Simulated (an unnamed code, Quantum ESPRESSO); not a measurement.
## CdSe: band edges in two programs

Aim: do two plane-wave programs agree on the gap, masses and deformation potentials of CdSe?

Main program and level: Quantum ESPRESSO 7.5 and the unnamed code; DFT LDA, scalar-relativistic, plane waves, GBRV ultrasoft pseudopotentials, in the first sound run; inputs show where later runs differ.

## 1. Set-up

Symmetry: F-43m, No. 216, cubic system. Conventional cell: a = 6.015 Å, b = 6.015 Å, c = 6.015 Å, α = 90.00°, β = 90.00°, γ = 90.00°. Nearest to Cd lie 4 Se at 2.60 Å. Nearest to Se lie 4 Cd at 2.60 Å. Farther neighbours and most contacts between anions are not listed.

Structure file:

```cif
data_structure
_symmetry_space_group_name_H-M 'F-43m'
_symmetry_Int_Tables_number 216
_cell_length_a 6.0150
_cell_length_b 6.0150
_cell_length_c 6.0150
_cell_angle_alpha 90.000
_cell_angle_beta 90.000
_cell_angle_gamma 90.000
_cell_volume 217.63
loop_
_atom_site_label
_atom_site_type_symbol
_atom_site_symmetry_multiplicity
_atom_site_Wyckoff_symbol
_atom_site_fract_x
_atom_site_fract_y
_atom_site_fract_z
_atom_site_occupancy
Cd1 Cd 4 a 0.00000 0.00000 0.00000 1
Se1 Se 4 c 0.25000 0.25000 0.25000 1
```

## 2. Ground state, Quantum ESPRESSO

The self-consistent density of the unstrained cell, on which its band runs build.

scf.in

```
&CONTROL
  calculation = 'scf'
  prefix      = 'x'
  outdir      = './tmp'
  pseudo_dir  = './pseudo'
  tprnfor     = .true.
  tstress     = .true.
/
&SYSTEM
  ibrav       = 0
  nat         = 2
  ntyp        = 2
  ecutwfc     = 40.0
  ecutrho     = 240.0
  occupations = 'smearing'
  smearing    = 'gaussian'
  degauss     = 0.002
/
&ELECTRONS
  conv_thr         = 1.0d-12
  mixing_beta      = 0.7
  electron_maxstep = 100
/
ATOMIC_SPECIES
 Cd    112.4140  Cd.upf
 Se     78.9710  Se.upf
CELL_PARAMETERS angstrom
     0.000000000    3.007511480    3.007511480
     3.007511480    0.000000000    3.007511480
     3.007511480    3.007511480    0.000000000
ATOMIC_POSITIONS crystal
 Cd     0.000000000   0.000000000   0.000000000
 Se     0.750000000   0.750000000   0.750000000
K_POINTS automatic
 10 10 10 0 0 0
```

Command:

```sh
> OMP_NUM_THREADS=1 mpirun -n 4 pw.x -nk 4 -in scf.in > scf.out
```

The program printed:

```text
Program PWSCF v.7.5

     This program is part of the open-source Quantum ESPRESSO suite
     for quantum simulation of materials; please cite
         "P. Giannozzi et al., J. Phys.:Condens. Matter 21 395502 (2009);
         "P. Giannozzi et al., J. Phys.:Condens. Matter 29 465901 (2017);
         "P. Giannozzi et al., J. Chem. Phys. 152 154105 (2020);
     in publications or presentations arising from this work. More details at

     Message from routine setup:
     using ibrav=0 with symmetry is DISCOURAGED, use correct ibrav instead

     G-vector sticks info
     --------------------
     sticks:   dense  smooth     PW     G-vecs:    dense   smooth      PW
     Sum        1069     721    211                23049    12507    2109

     Using Slab Decomposition

     bravais-lattice index     =            0
     lattice parameter (alat)  =       8.0375  a.u.
     unit-cell volume          =     367.1542 (a.u.)^3
     number of atoms/cell      =            2
     number of atomic types    =            2
     number of electrons       =        18.00
     number of Kohn-Sham states=           13
     kinetic-energy cutoff     =      40.0000  Ry
     charge density cutoff     =     240.0000  Ry
     scf convergence threshold =      1.0E-12
     mixing beta               =       0.7000
     number of iterations used =            8  plain     mixing
     Exchange-correlation= SLA  PZ   NOGX NOGC
                           (   1   1   0   0   0   0   0)

     celldm(1)=   8.037503  celldm(2)=   0.000000  celldm(3)=   0.000000
     celldm(4)=   0.000000  celldm(5)=   0.000000  celldm(6)=   0.000000

     crystal axes: (cart. coord. in units of alat)
               a(1) = (   0.000000   0.707107   0.707107 )
               a(2) = (   0.707107   0.000000   0.707107 )
               a(3) = (   0.707107   0.707107   0.000000 )

     reciprocal axes: (cart. coord. in units 2 pi/alat)
               b(1) = ( -0.707107  0.707107  0.707107 )
               b(2) = (  0.707107 -0.707107  0.707107 )
               b(3) = (  0.707107  0.707107 -0.707107 )

     PseudoPot. # 1 for Cd read from file:
     ./pseudo/Cd.upf
     Pseudo is Ultrasoft + core correction, Zval = 12.0
     Using radial grid of  889 points,  6 beta functions with:
                l(1) =   0
                l(2) =   0
                l(3) =   1
                l(4) =   1
                l(5) =   2
                l(6) =   2
     Q(r) pseudized with  6 coefficients,  rinner =    1.000   1.000   1.000
                                                       1.000   1.000

     PseudoPot. # 2 for Se read from file:
     ./pseudo/Se.upf
     Pseudo is Ultrasoft + core correction, Zval =  6.0
     Using radial grid of  877 points,  6 beta functions with:
                l(1) =   0
                l(2) =   0
                l(3) =   1
                l(4) =   1
                l(5) =   2
                l(6) =   2
     Q(r) pseudized with  8 coefficients,  rinner =    1.300   1.300   1.300
                                                       1.300   1.300

     atomic species   valence    mass     pseudopotential
     Cd               12.00   112.41400     Cd( 1.00)
     Se                6.00    78.97100     Se( 1.00)

     24 Sym. Ops. (no inversion) found

   Cartesian axes

     site n.     atom                  positions (alat units)
         1        Cd     tau(   1) = (   0.0000000   0.0000000   0.0000000  )
         2        Se     tau(   2) = (   1.0606602   1.0606602   1.0606602  )

     number of k points=    47  Gaussian smearing, width (Ry)=  0.0020
                       cart. coord. in units 2pi/alat
        k(    1) = (   0.0000000   0.0000000   0.0000000), wk =   0.0020000
        k(    2) = (   0.0707107   0.0707107  -0.0707107), wk =   0.0160000
        k(    3) = (   0.1414214   0.1414214  -0.1414214), wk =   0.0160000
        k(    4) = (   0.2121320   0.2121320  -0.2121320), wk =   0.0160000
        k(    5) = (   0.2828427   0.2828427  -0.2828427), wk =   0.0160000
        k(    6) = (  -0.3535534  -0.3535534   0.3535534), wk =   0.0080000
        k(    7) = (   0.1414214  -0.0000000   0.0000000), wk =   0.0120000
        k(    8) = (   0.2121320   0.0707107  -0.0707107), wk =   0.0480000
        k(    9) = (   0.2828427   0.1414214  -0.1414214), wk =   0.0480000
        k(   10) = (   0.3535534   0.2121320  -0.2121320), wk =   0.0480000
        k(   11) = (  -0.2828427  -0.4242641   0.4242641), wk =   0.0480000
        k(   12) = (  -0.2121320  -0.3535534   0.3535534), wk =   0.0480000
        k(   13) = (  -0.1414214  -0.2828427   0.2828427), wk =   0.0480000
        k(   14) = (  -0.0707107  -0.2121320   0.2121320), wk =   0.0480000
        k(   15) = (   0.0000000  -0.1414214   0.1414214), wk =   0.0240000
        k(   16) = (   0.2828427  -0.0000000   0.0000000), wk =   0.0120000
[...]
k(   40) = (   0.0000000  -0.2828427   0.4242641), wk =   0.0480000
        k(   41) = (  -0.1414214  -0.5656854   0.7071068), wk =   0.0480000
        k(   42) = (  -0.0707107  -0.4949747   0.6363961), wk =   0.0960000
        k(   43) = (   0.0000000  -0.4242641   0.5656854), wk =   0.0480000
        k(   44) = (  -0.7071068   0.1414214   0.0000000), wk =   0.0240000
        k(   45) = (  -0.1414214  -0.4242641   0.7071068), wk =   0.0480000
        k(   46) = (  -0.0707107  -0.3535534   0.6363961), wk =   0.0480000
        k(   47) = (  -0.7071068   0.2828427   0.0000000), wk =   0.0240000

     Dense  grid:    23049 G-vectors     FFT dimensions: (  40,  40,  40)

     Smooth grid:    12507 G-vectors     FFT dimensions: (  36,  36,  36)

     Check: negative core charge=   -0.000001

     Initial potential from superposition of free atoms

     starting charge      17.4999, renormalised to      18.0000

     negative rho (up, down):  2.197E-02 0.000E+00
     Starting wfcs are   13 randomized atomic wfcs

     per-process dynamical memory:    34.9 Mb

     Self-consistent Calculation

     iteration #  1     ecut=    40.00 Ry     beta= 0.70
     Davidson diagonalization with overlap
     ethr =  1.00E-02,  avg # of iterations =  3.6

     Threshold (ethr) on eigenvalues was too large:
     Diagonalizing with lowered threshold

     Davidson diagonalization with overlap
     ethr =  4.94E-04,  avg # of iterations =  1.7

     negative rho (up, down):  2.112E-02 0.000E+00

     total energy              =    -157.74713972 Ry
     estimated scf accuracy    <       0.08878002 Ry

     iteration #  2     ecut=    40.00 Ry     beta= 0.70
     Davidson diagonalization with overlap
[...]
End of self-consistent calculation

          k = 0.0000 0.0000 0.0000 (  1471 PWs)   bands (ev):

    -7.4741  -2.6135  -2.6135  -2.6135  -2.1940  -2.1940   5.4274   5.4274
     5.4274   5.7921  11.1985  11.1985  11.1985

          k = 0.0707 0.0707-0.0707 (  1543 PWs)   bands (ev):

    -7.4352  -2.6012  -2.6012  -2.5842  -2.1953  -2.1953   4.4027   5.3353
     5.3353   6.6611  11.0267  11.3431  11.3431

          k = 0.1414 0.1414-0.1414 (  1552 PWs)   bands (ev):

    -7.3323  -2.5703  -2.5703  -2.4831  -2.1951  -2.1951   3.1708   5.1109
     5.1109   7.3622  11.0167  11.6396  11.6396

          k = 0.2121 0.2121-0.2121 (  1561 PWs)   bands (ev):

    -7.2028  -2.5372  -2.5372  -2.2896  -2.1879  -2.1879   2.0082   4.8589
     4.8589   7.6193  11.5845  11.8045  11.8045

          k = 0.2828 0.2828-0.2828 (  1586 PWs)   bands (ev):

    -7.0968  -2.5163  -2.5163  -2.1749  -2.1749  -2.0293   1.0930   4.6701
     4.6701   7.6298  11.7861  11.7861  12.3562

          k =-0.3536-0.3536 0.3536 (  1568 PWs)   bands (ev):

    -7.0560  -2.5097  -2.5097  -2.1680  -2.1680  -1.8806   0.7130   4.6009
     4.6009   7.6121  11.7537  11.7537  12.6832

          k = 0.1414-0.0000 0.0000 (  1547 PWs)   bands (ev):

    -7.4223  -2.5896  -2.5896  -2.5893  -2.2035  -2.1881   4.3551   5.1766
     5.1766   6.9391  10.6821  11.5447  11.5447

          k = 0.2121 0.0707-0.0707 (  1545 PWs)   bands (ev):

    -7.3408  -2.5707  -2.5579  -2.5137  -2.2094  -2.1823   3.4507   4.9104
     4.9739   7.6173  10.4381  11.8150  11.9185

          k = 0.2828 0.1414-0.1414 (  1571 PWs)   bands (ev):

    -7.2202  -2.5408  -2.5224  -2.3593  -2.1989  -2.1748   2.3584   4.6519
     4.6954   8.0352  10.7411  11.8593  12.1691

          k = 0.3536 0.2121-0.2121 (  1572 PWs)   bands (ev):

    -7.1065  -2.5157  -2.4987  -2.2226  -2.1664  -2.0739   1.3913   4.4017
     4.4885   8.1197  11.2011  12.1322  12.1536

          k =-0.2828-0.4243 0.4243 (  1556 PWs)   bands (ev):

    -7.0440  -2.5031  -2.4912  -2.1897  -2.1662  -1.8744   0.8222   4.1898
     4.4667   8.1068  11.2657  12.0315  12.7822

          k =-0.2121-0.3536 0.3536 (  1560 PWs)   bands (ev):

    -7.0575  -2.5017  -2.4983  -2.1809  -2.1802  -1.9234   0.9480   4.1191
     4.5919   8.1127  11.3626  11.9482  12.6198

          k =-0.1414-0.2828 0.2828 (  1568 PWs)   bands (ev):

    -7.1416  -2.5202  -2.5123  -2.2243  -2.1987  -2.1306   1.6850   4.2167
     4.8281   8.1065  11.4748  11.8263  11.8923

          k =-0.0707-0.2121 0.2121 (  1565 PWs)   bands (ev):

    -7.2632  -2.5543  -2.5375  -2.4102  -2.2074  -2.1770   2.7037   4.4849
     5.1003   7.8954  10.9212  11.7220  11.8174

          k = 0.0000-0.1414 0.1414 (  1550 PWs)   bands (ev):

    -7.3750  -2.5869  -2.5719  -2.5370  -2.2038  -2.1881   3.7178   4.9096
     5.3030   7.2916  10.7968  11.4473  11.7133

          k = 0.2828-0.0000 0.0000 (  1559 PWs)   bands (ev):

    -7.2856  -2.5228  -2.5228  -2.5111  -2.2180  -2.1716   3.2264   4.6032
     4.6032   8.1557   9.8047  12.4252  12.4252

          k = 0.3536 0.0707-0.0707 (  1568 PWs)   bands (ev):

[...]
k = 0.4243 0.1414-0.1414 (  1573 PWs)   bands (ev):

[...]
k =-0.2121-0.4950 0.4950 (  1571 PWs)   bands (ev):

[...]
k =-0.1414-0.4243 0.4243 (  1560 PWs)   bands (ev):

[...]
k =-0.0707-0.3536 0.3536 (  1562 PWs)   bands (ev):

[...]
k = 0.0000-0.2828 0.2828 (  1558 PWs)   bands (ev):

[...]
k = 0.4243 0.0000-0.0000 (  1572 PWs)   bands (ev):

[...]
k = 0.4950 0.0707-0.0707 (  1571 PWs)   bands (ev):

[...]
k =-0.1414-0.5657 0.5657 (  1570 PWs)   bands (ev):

[...]
k =-0.0707-0.4950 0.4950 (  1565 PWs)   bands (ev):

[...]
k =-0.0000-0.4243 0.4243 (  1564 PWs)   bands (ev):

[...]
k = 0.5657-0.0000 0.0000 (  1584 PWs)   bands (ev):

[...]
k =-0.0707-0.6364 0.6364 (  1580 PWs)   bands (ev):

[...]
k = 0.0000-0.5657 0.5657 (  1596 PWs)   bands (ev):

[...]
k =-0.7071 0.0000 0.0000 (  1588 PWs)   bands (ev):

[...]
k = 0.2828 0.1414 0.0000 (  1562 PWs)   bands (ev):

[...]
k = 0.3536 0.2121-0.0707 (  1569 PWs)   bands (ev):

[...]
k =-0.2828-0.4243 0.5657 (  1570 PWs)   bands (ev):

[...]
k =-0.2121-0.3536 0.4950 (  1566 PWs)   bands (ev):

[...]
k = 0.4243 0.1414-0.0000 (  1567 PWs)   bands (ev):

[...]
k =-0.2121-0.4950 0.6364 (  1572 PWs)   bands (ev):

[...]
k =-0.1414-0.4243 0.5657 (  1565 PWs)   bands (ev):

[...]
k =-0.0707-0.3536 0.4950 (  1567 PWs)   bands (ev):

[...]
k = 0.0000-0.2828 0.4243 (  1568 PWs)   bands (ev):

    -7.0476  -2.4710  -2.4627  -2.2513  -2.1805  -1.9741   1.5611   3.1944
     4.3417   9.3272  10.7242  11.3304  13.1916

          k =-0.1414-0.5657 0.7071 (  1573 PWs)   bands (ev):

    -6.9717  -2.4198  -2.3826  -2.3171  -2.1440  -1.8877   1.3602   3.3322
     3.5431   8.9503   9.4741  12.8945  14.7264

          k =-0.0707-0.4950 0.6364 (  1572 PWs)   bands (ev):

    -6.9376  -2.4259  -2.3774  -2.2789  -2.1584  -1.7412   1.1614   2.9239
     3.4843   9.2306  10.1061  12.7564  13.9695

          k = 0.0000-0.4243 0.5657 (  1569 PWs)   bands (ev):

    -6.9425  -2.4412  -2.3914  -2.2448  -2.1801  -1.7040   1.1497   2.6698
     3.6938   9.4576  10.7752  12.3901  13.5099

          k =-0.7071 0.1414 0.0000 (  1580 PWs)   bands (ev):

    -6.9244  -2.4155  -2.3509  -2.2994  -2.1417  -1.7619   1.1038   3.2453
     3.2595   8.8070   9.4452  13.9456  14.2432

          k =-0.1414-0.4243 0.7071 (  1562 PWs)   bands (ev):

    -6.9586  -2.4273  -2.4157  -2.2552  -2.1736  -1.7685   1.2393   2.9129
     3.5846  10.0150  10.2468  11.5827  14.0206

          k =-0.0707-0.3536 0.6364 (  1578 PWs)   bands (ev):

    -6.9377  -2.4280  -2.4011  -2.2349  -2.1891  -1.6933   1.1524   2.8028
     3.4112  10.1387  10.5671  11.7281  13.3084

          k =-0.7071 0.2828 0.0000 (  1584 PWs)   bands (ev):

    -6.9250  -2.4136  -2.3919  -2.2501  -2.1786  -1.6808   1.1493   3.0215
     3.0447  10.0439  10.2560  12.2819  13.0457

     the Fermi energy is     5.5542 ev

!    total energy              =    -157.78648377 Ry
     estimated scf accuracy    <          1.5E-13 Ry
     smearing contrib. (-TS)   =      -0.00000000 Ry
     internal energy E=F+TS    =    -157.78648377 Ry

     The total energy is F=E-TS. E is the sum of the following terms:
     one-electron contribution =     -39.93343109 Ry
     hartree contribution      =      33.21139264 Ry
     xc contribution           =     -68.30074575 Ry
     ewald contribution        =     -82.76369956 Ry

     convergence has been achieved in  15 iterations

     negative rho (up, down):  2.192E-02 0.000E+00

     Forces acting on atoms (cartesian axes, Ry/au):

     atom    1 type  1   force =     0.00000000    0.00000000   -0.00000000
     atom    2 type  2   force =    -0.00000000   -0.00000000    0.00000000

     Total force =     0.000000     Total SCF correction =     0.000000

     Computing stress (Cartesian axis) and pressure

     negative rho (up, down):  2.192E-02 0.000E+00
          total   stress  (Ry/bohr**3)                   (kbar)     P=       -1.40
  -0.00000951   0.00000000   0.00000000           -1.40        0.00        0.00
   0.00000000  -0.00000951   0.00000000            0.00       -1.40        0.00
   0.00000000   0.00000000  -0.00000951            0.00        0.00       -1.40

     Writing all to output data dir ./tmp/x.save/ :
     XML data file, charge density, pseudopotentials, collected wavefunctions

   JOB DONE.
```

Elapsed: 11 s, on 4 MPI ranks of Arm Neoverse V1, shared host; peak memory 0.09 GiB; 44 s of CPU time.

This step gave:

```yaml
free_energy: -2146.7945 eV
energy_per_atom: -1073.3972 eV
volume_per_atom: 27.20 Å³
pressure: -0.1400 GPa
gap_on_the_ground_state_mesh: 0.3647 eV
```

At this level the gap is 0.36 eV on the k-mesh of the self-consistent run, which can miss the band edges.

[end of part 1 of 4]

[Launcher and loader lines and one remark on files are left out of these logs.]

[Logs are printed without paths, hosts, clocks, repeated set-up lines and the standing remarks that a program may print on its own settings, such as how far it seeks lower states.]

[Hosts, paths, dates, database ids (printed as entryN), source tags and the programs' standing remarks are cut or masked in the printed files.]
